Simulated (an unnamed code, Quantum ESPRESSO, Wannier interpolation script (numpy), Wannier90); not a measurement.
## FeNi: Hall response at cheaper and tighter settings

Cheaper and tighter settings are run for FeNi. Which results move, and what do they cost?

Method: PBE, plane waves, spinors with spin–orbit coupling; Wannier interpolation on the unnamed code's states.

This is a report of a sequence of runs, with most program output left out.

### 1. The structure

Symmetry: P4/mmm, No. 123, tetragonal system. Conventional cell: a = 2.533 Å, b = 2.533 Å, c = 3.582 Å, α = 90.00°, β = 90.00°, γ = 90.00°. Nearest to Fe lie 8 Ni at 2.53 Å and 4 Fe at 2.53 Å. Nearest to Ni lie 8 Fe at 2.53 Å and 4 Ni at 2.53 Å. Farther neighbours are not listed.

The cell is taken from the Crystallography Open Database. 

### 2. Self-consistent run, the unnamed code

Anomalous and spin Hall currents need spin–orbit coupling here, so the states are spinors from the start. The run fixes the density and the energy scale for the windows of the Wannier step. With the coupling on, the direction of the moments lowers the symmetry and decides which components may be finite. A path through the zone is solved too, as a test for the model.

Starting order: parallel moments, majority spin along (0.00, 0.00, 1.00).

The input, input.yaml:

```yaml
crystal:
  lattice:
    - [2.533, 0.0, 0.0]
    - [0.0, 2.533, 0.0]
    - [0.0, 0.0, 3.582]
  atoms:
    - { symbol: Fe, position: [0.0, 0.0, 0.0], spin: 2.8, spin_axis: [0.0, 0.0, 1.0] }
    - { symbol: Ni, position: [0.5, 0.5, 0.5], spin: 0.8, spin_axis: [0.0, 0.0, 1.0] }
kpoints:
  mp_grid: { grid: [7, 7, 5] }
  band_path:
    path:
      - [0.0, 0.0, 0.0]
      - [0.0, 0.5, 0.0]
      - [0.5, 0.5, 0.0]
      - [0.0, 0.0, 0.0]
      - [0.0, 0.0, 0.5]
      - [0.0, 0.5, 0.5]
    npoints: 15
scf:
  occupations: { method: fermi_dirac, width: 0.05 }
  n_extra_bands: 20
  max_iter: 120
hamiltonian:
  xc: pbe
  pseudopotentials: { kind: nc_fr }
magnetization:
  noncollinear: true
  spin_orbit: true
basis:
  ecutwfc: 930.0
output:
  write_bands: true
  eigenvalues: true
checkpoint:
  write: ck
```

Command:

```
$ dft run input.yaml --threads 4 --pin off --max-ram 8192MiB --backend cpu --events-out ev --progress --plain --runs-dir out
```

Wall time 9.9 s (4 threads of Intel Xeon 6975P-C (Granite Rapids), shared host); peak memory 0.61 GiB.

Numbers from this step:

* Fermi energy: 18.04 eV
* magnetization: 3.342 μB

The run ends ferromagnetic, in the typed pattern.

The cutoff lies under the one recommended for these potentials, to save time; total energies need not be converged at it.

### 3. The Wannier set

Hall sums need up to millions of k-points, far too many to solve directly. Wannier functions carry the Hamiltonian from a coarse mesh to any point. States in the frozen window are kept exactly on the mesh, and the wide outer window gives the s and p orbitals states to project on.

Trial orbitals: Fe 4s, Fe 4p, Fe 3d, Ni 4s, Ni 4p and Ni 3d (36 spinor functions). The windows are counted from the Fermi energy of the run before: outer to 48.0 eV above it, frozen to 2.0 eV.

input.yaml, the sections that differ from step 2:

```yaml
kpoints:
  mp_grid: { grid: [7, 7, 5] }
checkpoint:
  read: ck
  post_process_only: true
output:
  wannier:
    kmesh: [5, 5, 3]
    projections:
      - { species: Fe, l: s, shell: 4 }
      - { species: Fe, l: p, shell: 4 }
      - { species: Fe, l: d, shell: 3 }
      - { species: Ni, l: s, shell: 4 }
      - { species: Ni, l: p, shell: 4 }
      - { species: Ni, l: d, shell: 3 }
    seedname: w
    disentanglement:
      window: [9.12, 66.04]
      frozen_window: [9.12, 20.04]
      conv_tol: 1.0e-07
      mix: 1.0
    minimise: true
    conv_tol: 1.0e-05
    max_iter: 1500
    write_tb: true
    ahc: { kmesh: [20, 20, 12], sigma_tolerance_s_per_cm: 25.0 }
# crystal, scf, hamiltonian, magnetization, basis: as in step 2
```

The job ended after 32 s (4 threads; peak memory 0.61 GiB; 1.9 min of CPU time).

Numbers from this step:

| Quantity | Value |
| --- | --- |
| gauge-invariant spread | 19.41 Å² |
| total spread | 24.71 Å² |
| line searches of the spread | 49 |
| subspace iterations | 54 |
| mean miss of frozen states between mesh points | 0.007341 eV |

The run warns that some states missed the solver's threshold; the test on the path below shows whether that reached the model.

### 4. Berry-phase sums

The Berry curvature peaks sharply where spin–orbit coupling splits states near the Fermi energy, so the sum is repeated on finer meshes, and a temperature smooths the occupation step.

A script picks the subspace from the projections, lowers the spread by a short descent, and takes spin and orbital operators from the orthonormalised projections. Pairs of states closer than 0.02 eV are damped in the spin and orbital sums (the key broadening serves the optics alone). Meshes are rounded to multiples of the Wannier mesh, and the results are averaged over the point group, which imposes its zeros and equalities. The tops of the windows are set anew from the energies on the Wannier mesh. Vectors are given as (σ_yz, σ_zx, σ_xy). The axis is that of the majority spin, which the programs print as a positive magnetization (up less down electrons); the magnetic moment of electrons points against their spin, so papers that count along it give the other sign.

The input, berry.in:

```
seed = w
model = projections
fermi_energy = 18.03860
temperature = 300
threads = 4
electrons = 18
moments = 0.000 0.000 2.623  0.000 -0.000 0.710
meshes = 35 35 21  70 70 42  105 105 63
reduce_mesh = true
outer_window = 9.12 62.45
frozen_window = 9.12 20.04
subspace_iterations = 15
spread_steps = 150
start = atomic
broadening = 0.05
plane = -0.0 -0.5 -0.5  0 1 0  0 0 1
plane_points = 61
node_window = 0.2
node_mesh = 14
tight_binding_limit = true
bands_file = bands.tsv
path = 0 0 0  0 0.5 0  0.5 0.5 0  0 0 0  0 0 0.5  0 0.5 0.5
check_window = 1.5
```

Command:

```
$ python berry.py berry.in
```

The job ended after 1.7 min (4 threads; peak memory 0.46 GiB; 6.1 min of CPU time).

Counting electrons on the dense mesh moves the Fermi energy by +31 meV from the typed one; the mesh and smearing of the self-consistent run and the miss of the model all enter. All sums of the script use the moved value.

The model follows the run's bands within 1.5 eV of the Fermi energy to 24 meV r.m.s. and 183 meV at worst, inside the 50 and 400 meV that were set as limits.

On the meshes from coarse to fine the Hall conductivity along the spin axis at 300 K reads -174, -160 and -155 S/cm. The last step changes it by about 3 %.

On the meshes from coarse to fine the spin Hall component z:xy at 300 K reads 109, 110 and 111 (hbar/e) S/cm. The last step changes it by under 1 %, so at the Fermi energy the sum has settled for this model.

T = 300 K, mesh [105, 105, 63]. Anomalous Hall conductivity, xy against shift of the Fermi energy, zero at the neutral filling:

```
shift of the Fermi energy (eV)  anomalous Hall conductivity, xy (S/cm)
                         -1.50                                     285
                         -1.35                                     606
                         -1.20                                    -521
                         -1.05                                   -3290
                         -0.95                                   -2612
                         -0.80                                   -1588
                         -0.65                                    -718
                         -0.50                                    -781
                         -0.35                                    -520
                         -0.20                                    -271
                         -0.05                                    -165
                          0.00                                    -155
                          0.05                                    -142
                          0.20                                   -86.3
                          0.35                                   -21.1
                          0.50                                     239
                          0.65                                     494
                          0.80                                     383
                          0.95                                   -18.4
                          1.05                                    -111
                          1.20                                     494
                          1.35                                    -119
                          1.50                                   -98.8
```

T = 300 K, mesh [105, 105, 63]. The spin Hall conductivity, z:xy by shift of the Fermi energy, zero at the neutral filling:

shift of the Fermi energy (eV), spin Hall conductivity, z:xy ((hbar/e) S/cm) and a bar from the least value:
```
    -1.50       -268 
    -1.40        154 ##########
    -1.30        373 ################
    -1.20        636 ######################
    -1.10        972 ##############################
    -1.00        719 ########################
    -0.90        515 ###################
    -0.80        590 #####################
    -0.65        392 ################
    -0.55        206 ###########
    -0.45        153 ##########
    -0.35        150 ##########
    -0.25        137 ##########
    -0.15        126 ##########
    -0.05        117 #########
     0.00        111 #########
     0.05        105 #########
     0.15         95 #########
     0.25         85 #########
     0.35         80 ########
     0.45        106 #########
     0.55        219 ############
     0.65        320 ##############
     0.80        331 ##############
     0.90        131 ##########
     1.00        -60 #####
     1.10        123 #########
     1.20        261 #############
     1.30         89 #########
     1.40        -35 ######
     1.50          4 #######
```

### 5. Self-consistent run, the unnamed code

The chain is run anew with the cutoff, the self-consistent mesh, the Wannier mesh and the top of the frozen window raised together, so their effects aren't told apart.

Starting order: parallel moments, majority spin along (0.00, 0.00, 1.00).

input.yaml, the sections that differ from step 3:

```yaml
kpoints:
  mp_grid: { grid: [8, 8, 6] }
  band_path:
    path:
      - [0.0, 0.0, 0.0]
      - [0.0, 0.5, 0.0]
      - [0.5, 0.5, 0.0]
      - [0.0, 0.0, 0.0]
      - [0.0, 0.0, 0.5]
      - [0.0, 0.5, 0.5]
    npoints: 15
basis:
  ecutwfc: 1070.0
output:
  write_bands: true
  eigenvalues: true
checkpoint:
  write: ck
# crystal, scf, hamiltonian, magnetization: as in step 3
```

Command:

```
$ dft run input.yaml --threads 4 --pin off --max-ram 8192MiB --backend cpu --events-out ev --progress --plain --runs-dir out
```

Wall time 18 s (4 threads); peak memory 0.75 GiB; 67 s of CPU time.

Numbers from this step:

```
Fermi energy  : 18.00 eV
magnetization : 3.397 μB
```

The run ends ferromagnetic, in the typed pattern.

Against the run before, the free energy moves by -740 meV an atom.

### 6. The Wannier set

The Wannier step is made anew for this run.

Trial orbitals: Fe 4s, Fe 4p, Fe 3d, Ni 4s, Ni 4p and Ni 3d (36 spinor functions). The windows are counted from the Fermi energy of the run before: outer to 48.0 eV above it, frozen to 3.0 eV.

input.yaml, the sections that differ from step 5:

```yaml
kpoints:
  mp_grid: { grid: [8, 8, 6] }
checkpoint:
  read: ck
  post_process_only: true
output:
  wannier:
    kmesh: [5, 5, 4]
    projections:
      - { species: Fe, l: s, shell: 4 }
      - { species: Fe, l: p, shell: 4 }
      - { species: Fe, l: d, shell: 3 }
      - { species: Ni, l: s, shell: 4 }
      - { species: Ni, l: p, shell: 4 }
      - { species: Ni, l: d, shell: 3 }
    seedname: w
    disentanglement:
      window: [9.1, 66.0]
      frozen_window: [9.1, 21.0]
      conv_tol: 1.0e-07
      mix: 1.0
    minimise: true
    conv_tol: 1.0e-05
    max_iter: 1500
    write_tb: true
    ahc: { kmesh: [20, 20, 16], sigma_tolerance_s_per_cm: 10.0 }
# crystal, scf, hamiltonian, magnetization, basis: as in step 5
```

Elapsed: 62 s, on 4 threads; peak memory 1.2 GiB; 3.9 min of CPU time.

This step gave:

```yaml
gauge_invariant_spread: 19.83 Å²
total_spread: 25.31 Å²
line_searches_of_the_spread: 68
subspace_iterations: 53
mean_miss_of_frozen_states_between_mesh_points: 0.006576 eV
```

The run warns that some states missed the solver's threshold; the test on the path below shows whether that reached the model.

### 7. Berry-phase sums

The script again builds its own model from the overlaps and sums it.

The input, berry.in:

```
seed = w
model = projections
fermi_energy = 18.00445
temperature = 300
threads = 4
electrons = 18
moments = -0.000 -0.000 2.657  -0.000 0.000 0.724
meshes = 30 30 24  65 65 52  95 95 76
reduce_mesh = true
outer_window = 9.1 64.36
frozen_window = 9.1 21.00
subspace_iterations = 15
spread_steps = 150
start = atomic
broadening = 0.2
plane = -0.5 -0.0 -0.5  1 0 0  0 0 1
plane_points = 61
node_window = 0.2
node_mesh = 14
tight_binding_limit = true
bands_file = bands.tsv
path = 0 0 0  0 0.5 0  0.5 0.5 0  0 0 0  0 0 0.5  0 0.5 0.5
check_window = 1.5
```

Command:

```
$ python berry.py berry.in
```

It took 99 s on 4 threads; peak memory 0.43 GiB; 5.5 min of CPU time.

Counting electrons on the dense mesh moves the Fermi energy by +63 meV from the typed one; the mesh and smearing of the self-consistent run and the miss of the model all enter. All sums of the script use the moved value.

The model follows the run's bands within 1.5 eV of the Fermi energy to 14 meV r.m.s. and 107 meV at worst, inside the 50 and 400 meV that were set as limits.

On the meshes from coarse to fine the Hall conductivity along the spin axis at 300 K reads -97, -144 and -147 S/cm. The last step changes it by about 3 %.

On the meshes from coarse to fine the spin Hall component z:xy at 300 K reads 122, 115 and 116 (hbar/e) S/cm. The last step changes it by under 1 %, so at the Fermi energy the sum has settled for this model.

### 8. The state with spin–orbit coupling, the unnamed code

Starting order: parallel moments, majority spin along (0.00, 0.00, 1.00).

input.yaml, the sections that differ from step 6:

```yaml
kpoints:
  mp_grid: { grid: [10, 10, 8] }
  band_path:
    path:
      - [0.0, 0.0, 0.0]
      - [0.0, 0.5, 0.0]
      - [0.5, 0.5, 0.0]
      - [0.0, 0.0, 0.0]
      - [0.0, 0.0, 0.5]
      - [0.0, 0.5, 0.5]
    npoints: 15
basis:
  ecutwfc: 1330.0
output:
  write_bands: true
  eigenvalues: true
checkpoint:
  write: ck
# crystal, scf, hamiltonian, magnetization: as in step 6
```

Command:

```
$ dft run input.yaml --threads 4 --pin off --max-ram 8192MiB --backend cpu --events-out ev --progress --plain --runs-dir out
```

Elapsed: 36 s, on 4 threads; peak memory 1.2 GiB.

Numbers from this step:

| Quantity | Value |
| --- | --- |
| Fermi energy | 18.07 eV |
| magnetization | 3.373 μB |

The run ends ferromagnetic, in the typed pattern.

Against the run before, the free energy moves by -75 meV an atom.

### 9. The Wannier set

Trial orbitals: Fe 4s, Fe 4p, Fe 3d, Ni 4s, Ni 4p and Ni 3d (36 spinor functions). The windows are counted from the Fermi energy of the run before: outer to 48.0 eV above it, frozen to 4.0 eV.

input.yaml, the sections that differ from step 8:

```yaml
kpoints:
  mp_grid: { grid: [10, 10, 8] }
checkpoint:
  read: ck
  post_process_only: true
output:
  wannier:
    kmesh: [7, 7, 5]
    projections:
      - { species: Fe, l: s, shell: 4 }
      - { species: Fe, l: p, shell: 4 }
      - { species: Fe, l: d, shell: 3 }
      - { species: Ni, l: s, shell: 4 }
      - { species: Ni, l: p, shell: 4 }
      - { species: Ni, l: d, shell: 3 }
    seedname: w
    disentanglement:
      window: [9.11, 66.07]
      frozen_window: [9.11, 22.07]
      conv_tol: 1.0e-07
      mix: 0.5
    minimise: true
    conv_tol: 1.0e-05
    max_iter: 1500
    write_tb: true
    ahc: { kmesh: [21, 21, 15], sigma_tolerance_s_per_cm: 25.0 }
# crystal, scf, hamiltonian, magnetization, basis: as in step 8
```

Run time: 94 s. Hardware: 4 threads; peak memory 3.3 GiB.

This step gave:

```
gauge-invariant spread                         : 20.53 Å²
total spread                                   : 26.20 Å²
line searches of the spread                    : 43
subspace iterations                            : 115
mean miss of frozen states between mesh points : 0.003670 eV
```

The run warns that some states missed the solver's threshold; the test on the path below shows whether that reached the model.

### 10. Berry-phase sums

The input, berry.in:

```
seed = w
model = projections
fermi_energy = 18.07357
temperature = 300
threads = 4
electrons = 18
moments = 0.000 -0.000 2.647  0.000 -0.000 0.715
meshes = 28 28 20  63 63 45  98 98 70
reduce_mesh = true
outer_window = 9.11 66.06
frozen_window = 9.11 22.07
subspace_iterations = 15
spread_steps = 150
start = atomic
l_leaves_out = 2 5  # p shells of the metals
broadening = 0.05
plane = -0.0 -0.5 -0.5  0 1 0  0 0 1
plane_points = 61
node_window = 0.2
node_mesh = 14
tight_binding_limit = true
bands_file = bands.tsv
path = 0 0 0  0 0.5 0  0.5 0.5 0  0 0 0  0 0 0.5  0 0.5 0.5
check_window = 1.5
```

Command:

```
$ python berry.py berry.in
```

Run time: 2 min. Hardware: 4 threads; peak memory 0.97 GiB; 6.3 min of CPU time.

The model follows the run's bands within 1.5 eV of the Fermi energy to 5.9 meV r.m.s. and 44 meV at worst, inside the 50 and 400 meV that were set as limits.

On the meshes from coarse to fine the Hall conductivity along the spin axis at 300 K reads -141, -162 and -149 S/cm. The last step changes it by about 9 %.

On the meshes from coarse to fine the spin Hall component z:xy at 300 K reads 99, 113 and 113 (hbar/e) S/cm. The last step changes it by under 1 %.

(Continued in part 2 of 2.)

[Logs and program files are shortened in this print: banners, set-up blocks, solver, clock and traceback lines can be left out without a mark of their own.]

[Logs are printed without paths, hosts, clocks, repeated set-up lines and the standing remarks that a program may print on its own settings, such as how far it seeks lower states.]

[Hosts, paths, dates, database ids (printed as entryN), source tags and the programs' standing remarks are cut or masked in the printed files.]

[Where a cell is said to come from a database of computed structures, the database is the Materials Project.]

[Lattice constants of own cells that a recipe calls measured were typed without a cited source.]

[This study's Quantum ESPRESSO runs used version 7.5.]
